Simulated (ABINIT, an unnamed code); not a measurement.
# LiH (Fm-3m): G0W0 on several meshes in ABINIT, part 2 of 2

Aim: the GW shift of LiH (Fm-3m) against the k mesh.

ABINIT 10.8.3.22 (patched build); PBE and many-body steps on it, plane waves. Known limits of the many-body steps: not at the basis limit; coarse k mesh.

So far. Step 4 (6×6×6): The gap on the mesh goes from 3.02 eV to 4.85 eV, a correction of +1.83 eV. Step 5 (Empty states on the mesh, 4×4×4 mesh, 50 bands): On this mesh the gap is 3.022 eV.

The database entry behind the starting cell differs from later determinations by our own check (the deuteride, about 0.2 % short), so it need not match the best structure at ambient conditions.

### 7. 4×4×4

This step: G0W0 on PBE, plane waves, norm-conserving pseudopotentials.

File run.abi:

```
acell 3*1.0 Angstrom
rprim 
  -0.000000000000 2.036750000000 2.036750000000
  2.036750000000 -0.000000000000 2.036750000000
  2.036750000000 2.036750000000 -0.000000000000
ntypat 2
znucl 3 1
natom 2
typat 1 2
xred 
  0.000000000000 0.000000000000 0.000000000000
  0.500000000000 0.500000000000 0.500000000000
pp_dirpath "pseudos"
pseudos "Li.upf, H.upf"
ecut 33
ngkpt 4 4 4
nshiftk 1
shiftk 0 0 0
kptopt 1
chksymbreak 0
istwfk *1
occopt 1
irdwfk 1
optdriver 4
nband 46
gwcalctyp 0
ecutsigx 33
symsigma 1
nkptgw 2
kptgw 
  0.5000000000 0.5000000000 0.0000000000
  0.0000000000 0.0000000000 0.0000000000
bdgw 
  1 5
  1 6
ecuteps 5.2
irdscr 1
ppmodel 1
indata_prefix "in"
outdata_prefix "out"
tmpdata_prefix "tmp"
```

Run with:

```console
> abinit run.abi > log
```

Numbers of over 12 decimals in the logs are rounded to 6 here.

What it wrote:

```text
.Version 10.8.3.22 of ABINIT. v10.8.2 released Aug 2026.

 Symmetries : space group Fm -3 m (#225); Bravais cF (face-center cubic)
[... echo of the input left out ...]
== DATASET  1 ==================================================================
-   mpi_nproc: 1, omp_nthreads: -1 (-1 if OMP is not activated)

--- !DatasetInfo
iteration_state: {dtset: 1, }
dimensions: {natom: 2, nkpt: 8, mband: 46, nsppol: 1, nspinor: 1, nspden: 1, mpw: 1056, }
cutoff_energies: {ecut:  33.0, pawecutdg:  -1.0, }
electrons: {nelect:   4.00000000E+00, charge:   0.00000000E+00, occopt:   1.00000000E+00, tsmear:   1.00000000E-02, }

 SIGMA: Calculation of the GW corrections

 Based on a program developped by R.W. Godby, V. Olevano, G. Onida, and L. Reining.
 Incorporated in ABINIT by V. Olevano, G.-M. Rignanese, and M. Torrent.
.Using double precision arithmetic ; gwpc =  8

[... cell and pseudopotentials left out ...]
--------------------------------------------------------------------------------

 ==== K-mesh for the wavefunctions ====
 Number of points in the irreducible wedge :     8
[... list of points left out ...]
 Together with 48 symmetry operations and time-reversal symmetry
 yields    64 points in the full Brillouin Zone.

 ==== Q-mesh for screening function ====
 Number of points in the irreducible wedge :     8
[... list of points left out ...]
 Together with 48 symmetry operations and time-reversal symmetry
 yields    64 points in the full Brillouin Zone.

 vcoul_init : cutoff-mode = AUXILIARY_FUNCTION
 q-points for optical limit:   1
     1)      0.000010    0.000020    0.000030
 setmesh: FFT mesh size selected  =    30x   30x   30
          total number of points  =        27000

 Number of electrons calculated from density =    4.0000; Expected =    4.0000
[...]
number of omega for Sigma on real axis              0
 max omega for Sigma on real axis  [eV]           0.00
 zcut for avoiding poles [eV]                     0.10

 EPSILON^-1 parameters (SCR file):
 dimension of the eps^-1 matrix on file             59
 dimension of the eps^-1 matrix used                59
 number of plane-waves for wavefunctions          1037
 number of bands                                    46
 number of q-points in IBZ                           8
 number of frequencies                               2
 number of real frequencies                          1
 number of imag frequencies                          1

 matrix elements of self-energy operator (all in [eV])

 Perturbative Calculation

--- !SelfEnergy_ee
iteration_state: {dtset: 1, }
kpoint     : [   0.500,    0.500,    0.000, ]
spin       : 1
KS_gap     :    3.022
QP_gap     :    4.724
Delta_QP_KS:    1.702
data: !SigmaeeData |
     Band     E0 <VxcDFT>   SigX SigC(E0)      Z dSigC/dE  Sig(E)    E-E0       E
        1 -44.599 -25.707 -39.651   5.263   0.781  -0.281 -32.486  -6.779 -51.377
        2  -0.348 -11.317 -14.730   1.859   0.765  -0.307 -12.506  -1.188  -1.536
        3   2.674  -7.636  -3.479  -3.517   0.802  -0.247  -7.123   0.513   3.187
[...]
--- !SelfEnergy_ee
iteration_state: {dtset: 1, }
kpoint     : [   0.000,    0.000,    0.000, ]
spin       : 1
KS_gap     :   20.729
QP_gap     :   22.860
Delta_QP_KS:    2.131
data: !SigmaeeData |
     Band     E0 <VxcDFT>   SigX SigC(E0)      Z dSigC/dE  Sig(E)    E-E0       E
[...]
5  17.057  -8.959  -2.433  -5.322   0.747  -0.339  -8.059   0.900  17.957
        6  17.057  -8.959  -2.433  -5.322   0.747  -0.339  -8.059   0.900  17.957

== END DATASET(S) ==============================================================
================================================================================

 -outvars: echo values of variables after computation  --------
           etotal      0.0000000000E+00
            nband          46
             nkpt           8
          spgroup         225
 [... the other variables as echoed above ...]

 Calculation completed.
```

Numbers from this step:

```
G0W0 gap on the points computed              : 4.723 eV
starting gap on the mesh                     : 3.022 eV
k of the valence top                         : 0.5, 0.5, 0
k of the conduction bottom                   : 0.5, 0.5, 0
Z at the valence top                         : 0.765
Z at the conduction bottom                   : 0.802
least direct G0W0 gap on the computed points : 4.723 eV
```

Against G0W0 in ABINIT (6×6×6 mesh, 46 bands, screening to 141.5 eV, Godby-Needs plasmon pole), the gap moves by −0.126 eV.

### 8. Empty states on the mesh, 8×8×8 mesh, 50 bands

This step: DFT, PBE, plane waves, norm-conserving pseudopotentials.

Edit run.abi of step 7 so:

```diff
@@ -15,3 +15,3 @@
 ecut 33
-ngkpt 4 4 4
+ngkpt 8 8 8
 nshiftk 1
@@ -20,20 +20,10 @@
 chksymbreak 0
+iscf -2
+irdden 1
 istwfk *1
-occopt 1
-irdwfk 1
-optdriver 4
-nband 46
-gwcalctyp 0
-ecutsigx 33
-symsigma 1
-nkptgw 2
-kptgw 
-  0.5000000000 0.5000000000 0.0000000000
-  0.0000000000 0.0000000000 0.0000000000
-bdgw 
-  1 5
-  1 6
-ecuteps 5.2
-irdscr 1
-ppmodel 1
+nband 50
+nbdbuf 4
+tolwfr 1e-09
+nstep 60
+prtvol 0
 indata_prefix "in"
```

Run with:

```console
> abinit run.abi > log
```

What it wrote:

```text
.Version 10.8.3.22 of ABINIT. v10.8.2 released Aug 2026.

 Symmetries : space group Fm -3 m (#225); Bravais cF (face-center cubic)
[... echo of the input left out ...]
== DATASET  1 ==================================================================
-   mpi_nproc: 1, omp_nthreads: -1 (-1 if OMP is not activated)

--- !DatasetInfo
iteration_state: {dtset: 1, }
dimensions: {natom: 2, nkpt: 29, mband: 50, nsppol: 1, nspinor: 1, nspden: 1, mpw: 1056, }
cutoff_energies: {ecut:  33.0, pawecutdg:  -1.0, }
[...]
3.23844    3.34822    3.34822    3.34822    3.40550    3.40550    3.40550    3.42833
   3.42833    3.42833    3.44462    3.44462    3.44462    3.46365    3.49435    3.49435
   3.49896    3.50257
 prteigrs : prtvol=0 or 1, do not print more k-points.

== END DATASET(S) ==============================================================
================================================================================

 -outvars: echo values of variables after computation  --------
            nband          50
             nkpt          29
          spgroup         225
 [... the other variables as echoed above ...]

 Calculation completed.
```

Numbers from this step:

* gap: 3.022 eV
* k of the valence top: 0.5, 0.5, 0
* k of the conduction bottom: 0.5, 0.5, 0
* least direct gap: 3.022 eV
* k points computed: 29
* lowest point of the top converged band, above the valence top: 94.5988 eV

On this mesh the gap is 3.022 eV.

### 9. Screening, 8×8×8 mesh, 46 bands, screening to 141.5 eV

This step: RPA screening on PBE, plane waves, norm-conserving pseudopotentials.

Edit run.abi of step 8 so:

```diff
@@ -20,10 +20,11 @@
 chksymbreak 0
-iscf -2
-irdden 1
 istwfk *1
-nband 50
-nbdbuf 4
-tolwfr 1e-09
-nstep 60
-prtvol 0
+occopt 1
+irdwfk 1
+optdriver 3
+nband 46
+ecuteps 5.2
+inclvkb 2
+awtr 1
+symchi 1
 indata_prefix "in"
```

Run with:

```console
> abinit run.abi > log
```

What it wrote:

```text
.Version 10.8.3.22 of ABINIT. v10.8.2 released Aug 2026.

 Symmetries : space group Fm -3 m (#225); Bravais cF (face-center cubic)
[... echo of the input left out ...]
== DATASET  1 ==================================================================
-   mpi_nproc: 1, omp_nthreads: -1 (-1 if OMP is not activated)

--- !DatasetInfo
iteration_state: {dtset: 1, }
dimensions: {natom: 2, nkpt: 29, mband: 46, nsppol: 1, nspinor: 1, nspden: 1, mpw: 1056, }
cutoff_energies: {ecut:  33.0, pawecutdg:  -1.0, }
[...]
--------------------------------------------------------------------------------
[... chi0 elements left out ...]
 For q-point:  0.000010 0.000020 0.000030
  dielectric constant =   4.0104
  dielectric constant without local fields =   4.4038

  Average fulfillment of the sum rule on Im[epsilon] for q-point    1 :     80.69  [%]
[... wings left out ...]
  q-point number  2        q = ( 0.125000, 0.000000, 0.000000) [r.l.u.]
--------------------------------------------------------------------------------
[... chi0 elements left out ...]
  Average fulfillment of the sum rule on Im[epsilon] for q-point    2 :     92.56  [%]

 [... 27 further q-points ...]
```

Numbers from this step:

* ε∞ with local fields, on this mesh, along the program's q direction: 4.010
* the same without local fields: 4.404
* plasma frequency: 18.07 eV
* plane waves in the screening matrix: 59

### 10. 8×8×8

This step: G0W0 on PBE, plane waves, norm-conserving pseudopotentials.

Edit run.abi of step 9 so:

```diff
@@ -23,8 +23,17 @@
 irdwfk 1
-optdriver 3
+optdriver 4
 nband 46
+gwcalctyp 0
+ecutsigx 33
+symsigma 1
+nkptgw 2
+kptgw 
+  0.5000000000 0.5000000000 0.0000000000
+  0.0000000000 0.0000000000 0.0000000000
+bdgw 
+  1 5
+  1 6
 ecuteps 5.2
-inclvkb 2
-awtr 1
-symchi 1
+irdscr 1
+ppmodel 1
 indata_prefix "in"
```

Run with:

```console
> abinit run.abi > log
```

What it wrote:

```text
.Version 10.8.3.22 of ABINIT. v10.8.2 released Aug 2026.

 Symmetries : space group Fm -3 m (#225); Bravais cF (face-center cubic)
[... echo of the input left out ...]
== DATASET  1 ==================================================================
-   mpi_nproc: 1, omp_nthreads: -1 (-1 if OMP is not activated)

--- !DatasetInfo
iteration_state: {dtset: 1, }
dimensions: {natom: 2, nkpt: 29, mband: 46, nsppol: 1, nspinor: 1, nspden: 1, mpw: 1056, }
cutoff_energies: {ecut:  33.0, pawecutdg:  -1.0, }
[...]
Band     E0 <VxcDFT>   SigX SigC(E0)      Z dSigC/dE  Sig(E)    E-E0       E
[...]
5  17.057  -8.964  -2.438  -5.343   0.721  -0.387  -8.111   0.853  17.909
        6  17.057  -8.964  -2.438  -5.343   0.721  -0.387  -8.111   0.853  17.909

== END DATASET(S) ==============================================================
================================================================================

 -outvars: echo values of variables after computation  --------
           etotal      0.0000000000E+00
            nband          46
             nkpt          29
          spgroup         225
 [... the other variables as echoed above ...]

 Calculation completed.
```

This step gave:

* G0W0 gap on the points computed: 4.861 eV
* starting gap on the mesh: 3.022 eV
* k of the valence top: 0.5, 0.5, 0
* k of the conduction bottom: 0.5, 0.5, 0
* least direct G0W0 gap on the computed points: 4.861 eV

Against G0W0 in ABINIT (6×6×6 mesh, 46 bands, screening to 141.5 eV, Godby-Needs plasmon pole), the gap moves by +0.012 eV.

### 11. The runs together

| run | mesh | bands | screening cutoff (eV) | DFT gap (eV) | gap on the mesh (eV) | direct (eV) | ε∞ used |
| --- | --- | --- | --- | --- | --- | --- | --- |
| 6×6×6 | 6×6×6 | 46 | 141.5 | 3.022 | 4.849 | 4.849 | 4.18 |
| 4×4×4 | 4×4×4 | 46 | 141.5 | 3.022 | 4.723 | 4.723 | 5.10 |
| 8×8×8 | 8×8×8 | 46 | 141.5 | 3.022 | 4.861 | 4.861 | 4.01 |

### 12. Results

| Quantity | Value |
| --- | --- |
| 6×6×6 | 4.849 eV |
| 4×4×4 | 4.723 eV |
| 8×8×8 | 4.861 eV |
| known limits | not at the basis limit; coarse k mesh |

**Reading.** 4×4×4: −0.126 eV against 6×6×6. 8×8×8: +0.012 eV against 6×6×6. Bands and cutoff are finite, so the gap is not at the basis limit. The miss can reach some tenths of an eV and take either sign; the mesh is an error of its own. In the G0W0 runs levels were corrected at 2 k points alone, so a gap called «on the mesh» is the least over those, and an edge elsewhere would be missed.

[Paths, hosts, dates, memory and timing lines, banners, echoed tables and standing remarks are left out of the program output.]

[Logs are printed without paths, hosts, clocks, repeated set-up lines and the standing remarks that a program may print on its own settings, such as how far it seeks lower states.]

[Runs of the session that timed out or met a known fault of the program may be left out.]

[Hosts, paths, dates, database ids (printed as entryN), source tags and the programs' standing remarks are cut or masked in the printed files.]

[G0W0 gaps are taken among the corrected bands and points alone; a level outside them can change the order at an edge.]

[Where the unnamed code stands beside ABINIT at settings called matched, ABINIT's density can come from a denser mesh and the files from another edition; pairs whose starting gaps differed by over 0.03 eV were left out, so agreement reads better than it is.]
